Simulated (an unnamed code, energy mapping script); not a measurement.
# EuGe3Pt: J from the energies of magnetic orders, part 2 of 2

Wanted: the magnetic order of EuGe3Pt, its couplings and an estimate of its ordering temperature, by PBE+U (3.96 eV).

PBE with U = 3.96 eV on Eu f, ortho-atomic projectors; plane waves, U on orthogonalised atomic orbitals unless named otherwise, collinear spin, no spin–orbit coupling.

So far. Step 8 (Order 6: compensated +−, cell C of 10 atoms): The run ends antiferromagnetic, 3.78 meV a magnetic atom below the parallel order of its cell (energies taken at zero occupation width, not the printed F). Step 9 (Order 7: parallel, cell D of 15 atoms): The run ends ferromagnetic. For each magnetic atom its energy differs from the parallel run of the first cell by 3.16 meV, an error that one common reference would have brought in.

### Step 10. Uncompensated ++− start in cell D (15 atoms)

This order reverses 2.67 of the 4 neighbours at 4.46 Å, 4 of the 8 neighbours at 5.94 Å and 1.33 of the 4 neighbours at 6.31 Å, counted for an average magnetic atom.

input.yaml

```yaml
crystal:
  lattice:
    - [-2.23165, 2.23165, 5.03125]
    - [4.4633, 4.4633, 0.0]
    - [-6.69495, 2.23165, -5.03125]
  atoms:
    - { symbol: Eu, position: [0.0, 0.0, 0.0], spin: 7.0 }
    - { symbol: Eu, position: [0.666666667, 0.333333333, 0.666666667], spin: 7.0 }
    - { symbol: Eu, position: [0.333333333, 0.666666667, 0.333333333], spin: -7.0 }
    - { symbol: Ge, position: [0.539333333, 0.865166667, 0.730333333] }
    - { symbol: Ge, position: [0.206, 0.1985, 0.397] }
    - { symbol: Ge, position: [0.872666667, 0.531833333, 0.063666667] }
    - { symbol: Ge, position: [0.509173333, 0.247706667, 0.995413333] }
    - { symbol: Ge, position: [0.17584, 0.58104, 0.66208] }
    - { symbol: Ge, position: [0.842506667, 0.914373333, 0.328746667] }
    - { symbol: Ge, position: [0.17584, 0.08104, 0.66208] }
    - { symbol: Ge, position: [0.842506667, 0.414373333, 0.328746667] }
    - { symbol: Ge, position: [0.509173333, 0.747706667, 0.995413333] }
    - { symbol: Pt, position: [0.863346667, 0.784163333, 0.568326667] }
    - { symbol: Pt, position: [0.530013333, 0.117496667, 0.234993333] }
    - { symbol: Pt, position: [0.19668, 0.45083, 0.90166] }
magnetization:
  spin_polarized: true
kpoints:
  mp_grid: { grid: [5, 5, 5] }
hamiltonian:
  xc: pbe
  hubbard:
    sites:
      - { species: Eu, l: f, u_eff: 3.96 }
      - { site: 0, l: f, u_eff: 3.96, starting_ns: [{ spin: up, occupation_matrix: eu1_major }, { spin: down, occupation_matrix: eu1_minor }] }
      - { site: 1, l: f, u_eff: 3.96, starting_ns: [{ spin: up, occupation_matrix: eu1_major }, { spin: down, occupation_matrix: eu1_minor }] }
      - { site: 2, l: f, u_eff: 3.96, starting_ns: [{ spin: up, occupation_matrix: eu1_minor }, { spin: down, occupation_matrix: eu1_major }] }
    projectors: ortho-atomic
    occupation_matrices:
      eu1_major:
        matrix:
          - [0.988, 0.0, 0.0, 0.0, 0.0, 0.0, 0.0]
          - [0.0, 0.989, 0.0, 0.0, 0.0, -0.004, 0.0]
          - [0.0, 0.0, 0.989, 0.0, 0.0, 0.0, 0.004]
          - [0.0, 0.0, 0.0, 0.99, 0.0, 0.0, 0.0]
          - [0.0, 0.0, 0.0, 0.0, 0.98, 0.0, 0.0]
          - [0.0, -0.004, 0.0, 0.0, 0.0, 0.988, 0.0]
          - [0.0, 0.0, 0.004, 0.0, 0.0, 0.0, 0.988]
      eu1_minor:
        matrix:
          - [0.002, 0.0, 0.0, 0.0, 0.0, 0.0, 0.0]
          - [0.0, 0.001, 0.0, 0.0, 0.0, 0.0, 0.0]
          - [0.0, 0.0, 0.001, 0.0, 0.0, 0.0, 0.0]
          - [0.0, 0.0, 0.0, 0.003, 0.0, 0.0, 0.0]
          - [0.0, 0.0, 0.0, 0.0, 0.002, 0.0, 0.0]
          - [0.0, 0.0, 0.0, 0.0, 0.0, 0.002, 0.0]
          - [0.0, 0.0, 0.0, 0.0, 0.0, 0.0, 0.002]
scf:
  occupations: { method: fermi_dirac, width: 0.1 }
output:
  eigenvalues: true
```

On the command line:

```sh
dft run input.yaml --threads 4 --pin off --max-ram 8192MiB --backend cpu --events-out ev --progress --plain --runs-dir out
```

Elapsed: 3.9 min, on 4 threads of Arm Neoverse V1, shared host; peak memory 3.4 GiB; 15 min of CPU time.

The run ends ferrimagnetic, 1.09 meV a magnetic atom below the parallel order of its cell (energies taken at zero occupation width, not the printed F).

### Step 11. The fit

Each energy difference is a sum of couplings weighted by the pairs that the order reverses. A few near shells are fitted to the differences by least squares. Energies are those extrapolated to zero occupation width, not the free energies F.

The orders side by side; each is measured from the parallel order in the same cell and on the same mesh:

```
                      order  atoms  energy (meV a magnetic atom)  moments (μB)  moments kept as typed  opposed neighbours at 4.46, 5.94, 6.31 Å
         parallel in cell A     10                          0.00          6.89                    yes                                   0, 0, 0
   compensated +− in cell A     10                         -0.17          6.89                    yes                                   4, 4, 0
         parallel in cell B     10                          0.00          6.89                    yes                                   0, 0, 0
   compensated +− in cell B     10                         -1.87          6.90                    yes                                   2, 4, 4
         parallel in cell C     10                          0.00          6.89                    yes                                   0, 0, 0
   compensated +− in cell C     10                         -3.78          6.90                    yes                                   0, 8, 0
         parallel in cell D     15                          0.00          6.89                    yes                                   0, 0, 0
uncompensated ++− in cell D     15                         -1.09          6.89                    yes                             2.67, 4, 1.33
```

The Heisenberg fit (each pair counts twice, positive J is ferromagnetic):

```
 pair  distance (Å)  neighbours  J (meV)
Eu–Eu          4.46           4    0.212
Eu–Eu          5.94           8   -0.236
Eu–Eu          6.31           4   -0.105
```

Adding the shell at 8.67 Å gives 0.21, -0.26, -0.10 and 0.012 meV and a mean-field temperature of 18.0 K, an exact solve that tests nothing.

Limits of this fit: the parallel runs differ by 24 meV between cells, so mesh or basis is not converged.

In mean field these couplings order at 17.9 K, at q = (1.00, 1.00, 1.00) in fractions of the conventional cell's reciprocal vectors, and give a Curie–Weiss temperature of -11.3 K.

### Step 12. Monte Carlo

Mean field ignores fluctuations and overstates the ordering temperature, so the model is also sampled. The heat capacity peaks where order sets in.

Classical unit spins with these couplings on 10×10×4 copies of a cell that holds the lowest order (800 spins), heat-bath sweeps, cooled from random directions, 1205 sweeps to settle and 3616 measured at each temperature, averaged over 4 runs.

```
T (K)  order along the lowest pattern  net moment  heat capacity (k_B a spin)
 2.15                            0.94        0.01                        1.05
 3.68                            0.90        0.01                        1.08
 5.98                            0.82        0.01                        1.18
 7.51                            0.77        0.01                        1.30
 9.04                            0.70        0.02                        1.37
 11.3                            0.56        0.02                        1.83
 12.9                            0.39        0.02                        2.23
 14.4                            0.18        0.02                        1.23
 15.9                            0.11        0.02                        0.66
 18.2                            0.08        0.02                        0.38
 19.7                            0.07        0.02                        0.29
```

The smoothed heat capacity peaks at 12.6 K.

### Step 13. Comparison

The first set of orders, under PBE+U (1.98 eV), took 84 min of CPU time summed over its finished orders (seed run apart), these 68 min.

```
                           quantity  this set  first set
                   J at 4.46 Å, meV     0.212      0.338
                   J at 5.94 Å, meV    -0.236     -0.313
                   J at 6.31 Å, meV    -0.105     -0.182
ordering temperature, mean field, K      17.9       24.2
 heat-capacity peak, Monte Carlo, K      12.6       16.5
```

The coupling that led in the first set goes from 0.338 to 0.212 meV.

### Step 14. What came out

```yaml
lowest_order_tried: compensated +− in cell C
largest_fitted_value_eu_eu_at_5p94_a: -0.236 meV
ordering_temperature_mean_field: 17.9 K
heat_capacity_peak_monte_carlo: 12.6 K
```

Of the orders tried, EuGe3Pt prefers the order “compensated +− in cell C” under PBE+U (3.96 eV), with 0 of 4 neighbours at 4.46 Å, 8 of 8 neighbours at 5.94 Å and 0 of 4 neighbours at 6.31 Å opposed, and the heat capacity of the fitted model peaks near 13 K (Monte Carlo, classical spins). The coupling at 5.94 Å is 0.76 times that of the first set, at 0.81 times the CPU time. The largest fitted coupling is the Eu–Eu pair at 5.94 Å, antiferromagnetic at -0.24 meV. It also takes up the part of reversed shells that are not fitted, so neither its size nor its rank as a single path is established. The orders also reverse pairs at 8.67 and 8.93 Å, which are not fitted, so the fitted values hold their part too. With 4 differences for 3 couplings the fit misses by 0.047 meV at most, a small part of the spread. In the fitted orders moments change by up to 0.13 % against the parallel run of the same cell, so their size stays put. Every order is gapless on its mesh at this level. In a metal exchange reaches farther, and a short model of fixed moments is less apt. The fit is in doubt: the parallel runs differ by 24 meV between cells, so mesh or basis is not converged. The couplings are then rough, the small ones most of all. Monte Carlo puts the peak at 0.70 of the mean-field temperature, since mean field leaves out fluctuations. In tests on simple cubic and body-centred models such peaks lay 5 to 6 % under the bulk value.

[Logs and program files are shortened in this print: banners, set-up blocks, solver, clock and traceback lines can be left out without a mark of their own.]

[Logs are printed without paths, hosts, clocks, repeated set-up lines and the standing remarks that a program may print on its own settings, such as how far it seeks lower states.]

[Hosts, paths, dates, database ids (printed as entryN), source tags and the programs' standing remarks are cut or masked in the printed files.]

[Where a cell is said to come from a database of computed structures, the database is the Materials Project.]
